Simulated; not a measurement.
## Charge trapping in glassy 58SiO2-42ZnO (mol %) (67 atoms)

Does an extra electron or hole in glassy 58SiO2-42ZnO (mol %) (67 atoms) stay spread out, or do the atoms trap it?

Calculated with an electronic-structure code; Kohn-Sham DFT, PBE, PAW (set soft_1), plane waves.

### Step 1. The structure

The cell holds 67 atoms: 15 Si, 11 Zn and 41 O. Cell: a = 9.780 Å, b = 9.780 Å, c = 9.780 Å, α = 90.0°, β = 90.0°, γ = 90.0°. 67 atoms (15 Si, 11 Zn, 41 O) placed at random at 3.12 g/cm³, melted at 4000 K for 10 ps at fixed volume with the Morse and Coulomb pair potential with partial charges (Pedone, Malavasi, Menziani, Cormack and Segre, J. Phys. Chem. B 110, 11780 (2006)). Quenched from 4000 K to 300 K at 500 K/ps and fixed volume, held 10 ps at zero pressure.

What the set-up can't give: The quench rate of 500 K/ps is orders of magnitude faster than experiment, which tends to freeze in extra defects. The starting topology of bonds comes from the classical model, and needn't be the one that DFT or experiment would give. The Brillouin zone is sampled at Γ only, in a cell whose shortest periodic width is 10 Å.

### Step 2. Single point at the start

A single point comes first, to see the forces before anything moves.

Input file input.yaml:

```yaml
crystal:
  lattice:
    - [9.78013, 0.0, 0.0]
    - [0.0, 9.78013, 0.0]
    - [0.0, 0.0, 9.78013]
  atoms:
    - { symbol: Si, position: [0.18596, 0.67517, 0.0858] }
    - { symbol: Si, position: [0.12796, 0.95309, 0.5692] }
    - { symbol: Si, position: [0.063, 0.1654, 0.33331] }
    - { symbol: Si, position: [0.83074, 0.09354, 0.15128] }
    - { symbol: Si, position: [0.48324, 0.26299, 0.90942] }
    - { symbol: Si, position: [0.6722, 0.35615, 0.15254] }
    - { symbol: Si, position: [0.95569, 0.33894, 0.79623] }
    - { symbol: Si, position: [0.43653, 0.29918, 0.36532] }
    - { symbol: Si, position: [0.43915, 0.85031, 0.1344] }
    - { symbol: Si, position: [0.00038, 0.73224, 0.35134] }
    - { symbol: Si, position: [0.50088, 0.55402, 0.81184] }
    - { symbol: Si, position: [0.25522, 0.10137, 0.08523] }
    - { symbol: Si, position: [0.65759, 0.81219, 0.91784] }
    - { symbol: Si, position: [0.95463, 0.43369, 0.49637] }
    - { symbol: Si, position: [0.63726, 0.47771, 0.55069] }
    - { symbol: Zn, position: [0.01889, 0.07471, 0.85036] }
    - { symbol: Zn, position: [0.25474, 0.79615, 0.79992] }
    - { symbol: Zn, position: [0.7991, 0.57401, 0.00398] }
    - { symbol: Zn, position: [0.67006, 0.69307, 0.3124] }
    - { symbol: Zn, position: [0.12931, 0.42934, 0.26892] }
    - { symbol: Zn, position: [0.70507, 0.81705, 0.58554] }
    - { symbol: Zn, position: [0.23696, 0.37323, 0.95765] }
    - { symbol: Zn, position: [0.98441, 0.87148, 0.99339] }
    - { symbol: Zn, position: [0.70581, 0.07571, 0.7261] }
    - { symbol: Zn, position: [0.44593, 0.07088, 0.60331] }
    - { symbol: Zn, position: [0.57041, 0.0071, 0.34679] }
    - { symbol: O, position: [0.60679, 0.64934, 0.90074] }
    - { symbol: O, position: [0.42121, 0.14183, 0.41163] }
    - { symbol: O, position: [0.12996, 0.73494, 0.94337] }
    - { symbol: O, position: [0.84847, 0.21093, 0.76497] }
    - { symbol: O, position: [0.12073, 0.08907, 0.466] }
    - { symbol: O, position: [0.54774, 0.31582, 0.24406] }
    - { symbol: O, position: [0.41265, 0.41931, 0.87588] }
    - { symbol: O, position: [0.89397, 0.04717, 0.01433] }
    - { symbol: O, position: [0.68616, 0.0476, 0.19376] }
    - { symbol: O, position: [0.38934, 0.65727, 0.77341] }
    - { symbol: O, position: [0.52938, 0.81712, 0.26158] }
    - { symbol: O, position: [0.27766, 0.94061, 0.64057] }
    - { symbol: O, position: [0.64235, 0.63988, 0.50815] }
    - { symbol: O, position: [0.52067, 0.38857, 0.48247] }
    - { symbol: O, position: [0.34786, 0.98153, 0.15348] }
    - { symbol: O, position: [0.0122, 0.30809, 0.38719] }
    - { symbol: O, position: [0.78534, 0.4261, 0.50502] }
    - { symbol: O, position: [0.01226, 0.57045, 0.41534] }
    - { symbol: O, position: [0.61163, 0.30747, 0.00062] }
    - { symbol: O, position: [0.29308, 0.37596, 0.34632] }
    - { symbol: O, position: [0.84812, 0.76984, 0.33988] }
    - { symbol: O, position: [0.70279, 0.515, 0.17184] }
    - { symbol: O, position: [0.09, 0.82438, 0.45847] }
    - { symbol: O, position: [0.6037, 0.47604, 0.7071] }
    - { symbol: O, position: [0.94223, 0.07286, 0.26679] }
    - { symbol: O, position: [0.50959, 0.17821, 0.77992] }
    - { symbol: O, position: [0.70052, 0.87236, 0.77459] }
    - { symbol: O, position: [0.00492, 0.40539, 0.64073] }
    - { symbol: O, position: [0.80951, 0.27265, 0.15771] }
    - { symbol: O, position: [0.17304, 0.50448, 0.09066] }
    - { symbol: O, position: [0.89392, 0.45565, 0.88699] }
    - { symbol: O, position: [0.1718, 0.01651, 0.96895] }
    - { symbol: O, position: [0.33291, 0.7233, 0.09625] }
    - { symbol: O, position: [0.16109, 0.16986, 0.1961] }
    - { symbol: O, position: [0.62724, 0.00234, 0.54694] }
    - { symbol: O, position: [0.02771, 0.95819, 0.68955] }
    - { symbol: O, position: [0.79984, 0.78089, 0.99955] }
    - { symbol: O, position: [0.533, 0.87503, 0.99742] }
    - { symbol: O, position: [0.08588, 0.2748, 0.86311] }
    - { symbol: O, position: [0.076, 0.73027, 0.20726] }
    - { symbol: O, position: [0.3529, 0.21061, 0.01279] }
kpoints:
  mp_grid: { grid: [1, 1, 1] }
hamiltonian:
  xc: pbe
  pseudopotentials: { kind: paw, paw: { folder: soft_1 } }
scf:
  occupations: { method: fixed }
output:
  forces: true
```

On the command line:

```console
dft run input.yaml --threads 4 --pin off --max-ram 8192MiB --backend cpu --events-out ev --progress --plain --runs-dir out
```

Numbers of over 12 decimals in the logs are rounded to 6 here.

The log of the run:

```text
Engine: dft, x86_64-unknown-linux-gnu
Pseudopotentials: kind: paw
Pseudopotential: Si, paw, valence charge 4, recommended cutoff 420 eV (normal), soft_1/Si.paw
Pseudopotential: Zn, paw, valence charge 12, recommended cutoff 420 eV (normal), soft_1/Zn.paw
Pseudopotential: O, paw, valence charge 6, recommended cutoff 420 eV (normal), soft_1/O.paw
[... 5 lines on functional and potentials left out ...]
Crystal: 67 atoms, lattice volume = 935.479 Å³
Basis set: ecut = 420 eV, 18325 PW (Γ), exchange–correlation on 144×144×144 points (8 copies of the dense FFT grid, shifted against one another)
Bands: 286, of which v1, the nominal top of the filled ones, is band 219 counted from 1 (218 counted from 0)
Symmetry: 1 space group operations
Space group: P1 (ITA 1), of the structure as read, at distance tolerance 9.8e-5 Å
k-points: 1
[... 7 lines on functional and potentials left out ...]
Initial density: superposition of atomic densities (chi_scale 0.1, normalization cell, long waves 14 % of neutral atoms (reshape's long-wave potential 1.14 eV rms, cloud 1.88 Å wide))
Initial wavefunctions: pseudopotential atomic-orbital guess
Functional: x = pbe(κ = 0.804, μ = 0.219515), c = pbe(β = 0.066725)
SCF iter   1: F=—  HF=-69389.004426 eV  |F-HF|=—  |Δ(HF+E_count)|=         —  Δρ=1.21e-1  dr2=1.13e2  ethr=3.10e-3  ⟨swp⟩=5.0  Hψ=1014  notcnv=0  defer=65
preconditioner: auto → Resta (q_TF=auto, 2.404 Å⁻¹)  ε∞=3.4  [insulator: Δε(μ)=1.977 eV  Ē_g=16.398 eV  n_scr=250 (ndim 8)  ℏωp=25.4 eV  f_vac=0.115  ε∞_Penn≈3.4]
SCF iter   2: F=—  HF=-69356.594395 eV  |F-HF|=—  |Δ(HF+E_count)|=    3.24e1  Δρ=3.62e-2  dr2=1.06e1  ethr=3.10e-3  ⟨swp⟩=4.0  Hψ=698  notcnv=0  defer=65
SCF iter   3: F=—  HF=-69353.530678 eV  |F-HF|=—  |Δ(HF+E_count)|=    3.06e0  Δρ=1.94e-2  dr2=3.73e0  ethr=2.43e-3  ⟨swp⟩=2.0  Hψ=461  notcnv=0  defer=62
automatic band count: iteration 3 solves 284 bands in place of 286: the levels show a gap, and the empty bands left out lie too high to hold charge; the band table lists the bands solved (type scf.n_extra_bands for more)
SCF iter   4: F=—  HF=-69353.162433 eV  |F-HF|=—  |Δ(HF+E_count)|=   3.68e-1  Δρ=1.09e-2  dr2=6.71e-1  ethr=8.52e-4  ⟨swp⟩=3.0  Hψ=393  notcnv=0  defer=63
SCF iter   5: F=—  HF=-69353.129282 eV  |F-HF|=—  |Δ(HF+E_count)|=   3.32e-2  Δρ=3.19e-3  dr2=8.60e-2  ethr=1.53e-4  ⟨swp⟩=3.0  Hψ=462  notcnv=0  defer=63
SCF iter   6: F=—  HF=-69353.153568 eV  |F-HF|=—  |Δ(HF+E_count)|=   2.43e-2  Δρ=1.42e-3  dr2=1.91e-2  ethr=1.96e-5  ⟨swp⟩=3.0  Hψ=413  notcnv=0  defer=63
SCF iter   7: F=—  HF=-69353.153606 eV  |F-HF|=—  |Δ(HF+E_count)|=   3.78e-5  Δρ=6.52e-4  dr2=3.62e-3  ethr=4.35e-6  ⟨swp⟩=3.0  Hψ=446  notcnv=0  defer=63
SCF iter   8: F=—  HF=-69353.156049 eV  |F-HF|=—  |Δ(HF+E_count)|=   2.44e-3  Δρ=4.24e-4  dr2=1.40e-3  ethr=8.27e-7  ⟨swp⟩=2.0  Hψ=418  notcnv=0  defer=63
SCF iter   9: F=—  HF=-69353.155906 eV  |F-HF|=—  |Δ(HF+E_count)|=   1.43e-4  Δρ=1.61e-4  dr2=1.81e-4  ethr=3.19e-7  ⟨swp⟩=2.0  Hψ=431  notcnv=0  defer=63
SCF iter  10: F=—  HF=-69353.155922 eV  |F-HF|=—  |Δ(HF+E_count)|=   1.60e-5  Δρ=5.01e-5  dr2=1.83e-5  ethr=4.12e-8  ⟨swp⟩=2.0  Hψ=406  notcnv=0  defer=61
SCF iter  11: F=—  HF=-69353.156836 eV  |F-HF|=—  |Δ(HF+E_count)|=   9.14e-4  Δρ=4.26e-5  dr2=1.22e-5  ethr=4.18e-9  ⟨swp⟩=2.0  Hψ=489  notcnv=0  defer=59
SCF iter  12: F=—  HF=-69353.156834 eV  |F-HF|=—  |Δ(HF+E_count)|=   1.85e-6  Δρ=7.05e-6  dr2=5.05e-7  ethr=2.78e-9  ⟨swp⟩=2.0  Hψ=424  notcnv=0  defer=59
SCF iter  13: F=—  HF=-69353.156834 eV  |F-HF|=—  |Δ(HF+E_count)|=   3.28e-7  Δρ=6.96e-6  dr2=2.83e-7  ethr=2.28e-11  ⟨swp⟩=5.0  Hψ=1109  notcnv=0
SCF iter  14: F=-69353.156834 eV  HF=-69353.156834 eV  |F-HF|=3.49e-10  |Δ(HF+E_count)|=   8.46e-8  Δρ=1.56e-6  dr2=1.70e-8  ethr=2.28e-11  ⟨swp⟩=3.0  Hψ=1105  notcnv=0
SCF 1 converged in 14 iterations: F = -69353.156834 eV  dr2 = 1.70e-8
  greatest PAW one-centre occupation: 0.993 electrons in one spin orbital (limit 2), on the Zn atom at site 22 (counted from 0), in its partial waves of l = 2
SCF converged after 14 iterations
Free energy (F): -69353.156834 eV
Harris-Foulkes:  -69353.156834 eV  (|F-HF|=3.49e-10)
Internal energy: -69353.156834 eV  (E = F + TS)
E sigma→0 (E₀):  -69353.156834 eV
Fermi energy:    3.612980 eV
--- Per-component energies (eV) ---
  E_band       = -1427.721250
  E_kinetic    = 9296.336703
  E_local      = -49072.733485  (includes V_loc(G=0)·N_el)
  E_nonlocal   = 11571.490720
  E_hartree    = 19164.054645
  E_xc         = -4652.435732
  E_vxc        = -5032.887552  (∫ρ·V_xc dr)
  E_paw        = -35290.827358  (= ΣΔE_a)
  E_vpaw       = -6518.058530  (= ΣTr[D̂ρ^β])
  E_aug_tail   = 0.030344  (compensation charges beyond the density's cutoff)
  E_ewald      = -20369.072672
  E_smearing   = -0.000000  (= −TS)
  E_closure    = -0.000000  (closes the sum)
  Σ components = -69353.156834   (vs F -69353.156834, Δ=0.00e0)
--- Forces (eV/Å), atoms counted from 1 ---
  atom   1  Si    -3.96859749    -2.24368949     0.50271220
  atom   2  Si     0.70392782    -0.20632497    -3.61761368
  atom   3  Si    -0.06722140    -4.18365358    -0.35312041
  atom   4  Si    -1.60032995     4.01775477     1.53493360
  atom   5  Si     0.48114785     1.86559330     2.30510402
  atom   6  Si    -0.29652153    -0.75773395    -1.45818872
  atom   7  Si    -3.00902514     0.73044654    -1.70226301
  atom   8  Si     0.04705117     2.12929660     0.71819249
  atom   9  Si    -0.27832906    -0.93386032    -2.18079581
  atom  10  Si     1.31102181     0.04439610     2.80244553
  atom  11  Si     0.72848016    -0.27149577     0.10061366
  atom  12  Si    -0.64729274    -3.74078242    -1.42069138
  atom  13  Si     1.27198321    -2.78712124     0.73653490
  atom  14  Si    -2.59570624    -0.04868243    -2.24007384
[...]
atom  66  O      1.55179793    -0.30116896    -2.37766388
  atom  67  O      1.29221319     1.32725744    -0.82795828
  max |Σ_I F_I| component: 1.74e-5 eV/Å
```

Wall time 8.6 s (4 threads of Intel Xeon at 2.60GHz (Ice Lake), shared host); peak memory 1.1 GiB; 27 s of CPU time.

In the SCF lines HF is the Harris–Foulkes energy and dr2 the Hartree energy of the density residual, in eV; the loop may stop once dr2 is under the threshold and the program's other checks hold. Hψ counts applications of the Hamiltonian.

The r.m.s. force at the start is 1.4 eV/Å.

### Step 3. Relaxation

With the cell held, the atoms are moved downhill towards a nearby minimum.

Input file input.yaml:

```yaml
crystal:
  lattice:
    - [9.78013, 0.0, 0.0]
    - [0.0, 9.78013, 0.0]
    - [0.0, 0.0, 9.78013]
  atoms:
    [... the 67 atom lines of step 2 ...]
kpoints:
  mp_grid: { grid: [1, 1, 1] }
hamiltonian:
  xc: pbe
  pseudopotentials: { kind: paw, paw: { folder: soft_1 } }
scf:
  occupations: { method: fixed }
output:
  forces: true
relax:
  f_tol: 0.05
  max_steps: 120
```

The log of the run:

```text
[...]
Crystal: 67 atoms, lattice volume = 935.479 Å³
Basis set: ecut = 420 eV, 18325 PW (Γ), exchange–correlation on 144×144×144 points (8 copies of the dense FFT grid, shifted against one another)
Bands: 286, of which v1, the nominal top of the filled ones, is band 219 counted from 1 (218 counted from 0)
Symmetry: 1 space group operations
[...]
k-points: 1
[...]
SCF iter   1: F=—  HF=-69389.004426 eV  |F-HF|=—  |Δ(HF+E_count)|=         —  Δρ=1.21e-1  dr2=1.13e2  ethr=3.10e-3  ⟨swp⟩=5.0  Hψ=1014  notcnv=0  defer=65
[...]
SCF iter   5: F=—  HF=-69353.129281 eV  |F-HF|=—  |Δ(HF+E_count)|=   3.32e-2  Δρ=3.19e-3  dr2=8.60e-2  ethr=1.53e-4  ⟨swp⟩=3.0  Hψ=462  notcnv=0  defer=63
[...]
SCF iter   9: F=—  HF=-69353.156809 eV  |F-HF|=—  |Δ(HF+E_count)|=   1.46e-4  Δρ=1.62e-4  dr2=1.82e-4  ethr=3.16e-7  ⟨swp⟩=2.0  Hψ=431  notcnv=0  defer=63
SCF iter  10: F=-69353.156828 eV  HF=-69353.156823 eV  |F-HF|=5.00e-6  |Δ(HF+E_count)|=   1.38e-5  Δρ=5.08e-5  dr2=1.86e-5  ethr=1.43e-8  ⟨swp⟩=3.0  Hψ=914  notcnv=0
SCF 1 converged in 10 iterations: F = -69353.156828 eV  dr2 = 1.86e-5
[...]
relax step   1: F+E_penalty+E_count = -69353.15682800 eV  Δ(F+E_penalty+E_count) = +0.000e0 eV  max|allowed force component| = 4.413e0 eV/Å  Δτ_max = 0.0000 Å  (10 SCF iters, dr2 threshold 6.25e-5 eV, accepted)
[... from here on, the SCF cycles and remarks between the steps are left out ...]
relax step   2: F+E_penalty+E_count = -69355.92786241 eV  Δ(F+E_penalty+E_count) = -2.771e0 eV  max|allowed force component| = 2.886e0 eV/Å  Δτ_max = 0.0884 Å  (7 SCF iters, dr2 threshold 1.00e-4 eV, accepted)
relax step   3: F+E_penalty+E_count = -69358.10685194 eV  Δ(F+E_penalty+E_count) = -2.179e0 eV  max|allowed force component| = 8.144e-1 eV/Å  Δτ_max = 0.1950 Å  (8 SCF iters, dr2 threshold 1.00e-4 eV, accepted)
relax step   4: F+E_penalty+E_count = -69358.52625835 eV  Δ(F+E_penalty+E_count) = -4.194e-1 eV  max|allowed force component| = 3.396e-1 eV/Å  Δτ_max = 0.2000 Å  (7 SCF iters, dr2 threshold 5.28e-5 eV, accepted)
relax step   5: F+E_penalty+E_count = -69358.64760820 eV  Δ(F+E_penalty+E_count) = -1.213e-1 eV  max|allowed force component| = 2.063e-1 eV/Å  Δτ_max = 0.2000 Å  (8 SCF iters, dr2 threshold 9.19e-6 eV, accepted)
relax step   6: F+E_penalty+E_count = -69358.70249115 eV  Δ(F+E_penalty+E_count) = -5.488e-2 eV  max|allowed force component| = 2.453e-1 eV/Å  Δτ_max = 0.2000 Å  (8 SCF iters, dr2 threshold 7.40e-6 eV, accepted)
relax step   7: F+E_penalty+E_count = -69358.73249860 eV  Δ(F+E_penalty+E_count) = -3.001e-2 eV  max|allowed force component| = 2.014e-1 eV/Å  Δτ_max = 0.2000 Å  (7 SCF iters, dr2 threshold 2.22e-5 eV, accepted)
relax step   8: F+E_penalty+E_count = -69358.75114909 eV  Δ(F+E_penalty+E_count) = -1.865e-2 eV  max|allowed force component| = 2.812e-1 eV/Å  Δτ_max = 0.2000 Å  (7 SCF iters, dr2 threshold 2.73e-5 eV, accepted)
relax step   9: F+E_penalty+E_count = -69358.77042407 eV  Δ(F+E_penalty+E_count) = -1.927e-2 eV  max|allowed force component| = 8.563e-2 eV/Å  Δτ_max = 0.1250 Å  (6 SCF iters, dr2 threshold 5.33e-5 eV, accepted)
relax step  10: F+E_penalty+E_count = -69358.77410346 eV  Δ(F+E_penalty+E_count) = -3.679e-3 eV  max|allowed force component| = 4.580e-2 eV/Å  Δτ_max = 0.0236 Å  (9 SCF iters, accepted)
SCF converged after 9 iterations
Free energy (F): -69358.774103 eV
[...]
Internal energy: -69358.774103 eV  (E = F + TS)
E sigma→0 (E₀):  -69358.774103 eV
Fermi energy:    3.313831 eV
[...]
Σ components = -69358.774103   (vs F -69358.774103, Δ=0.00e0)
--- Forces (eV/Å), atoms counted from 1 ---
  atom   1  Si     0.00281550    -0.00220620     0.00445839
  atom   2  Si    -0.00531785    -0.00024640     0.00429848
  atom   3  Si    -0.00179782     0.00401451     0.01168137
  atom   4  Si    -0.01577007     0.00653601    -0.00981124
[...]
atom  67  O      0.00400825    -0.00542820     0.00524854
  max |Σ_I F_I| component: 1.29e-5 eV/Å
--- Relaxed structure (10 steps of the walk, 10 accepted, 0 SCFs on fresh bases) ---
  F+E_penalty+E_count = -69358.77410346 eV   max|allowed force component| = 4.580e-2 eV/Å
  atoms:
    - { symbol: Si, position: [0.176790, 0.684310, 0.093058] }
    - { symbol: Si, position: [0.122915, 0.956753, 0.576236] }
    - { symbol: Si, position: [0.067851, 0.155828, 0.332075] }
    - { symbol: Si, position: [0.827501, 0.095341, 0.156149] }
[...]
- { symbol: O, position: [0.347842, 0.222659, 0.00317068] }
```

Wall time 41 s (4 threads); peak memory 1.1 GiB.

The relaxation converged after 10 steps, 5.62 eV below its start, with a largest force component of 0.046 eV/Å.

(Part 1 of 4 ends here.)

[Logs are printed without paths, hosts, clocks, repeated set-up lines and the standing remarks that a program may print on its own settings, such as how far it seeks lower states.]

[Hosts, paths, dates, database ids (printed as entryN), source tags and the programs' standing remarks are cut or masked in the printed files.]
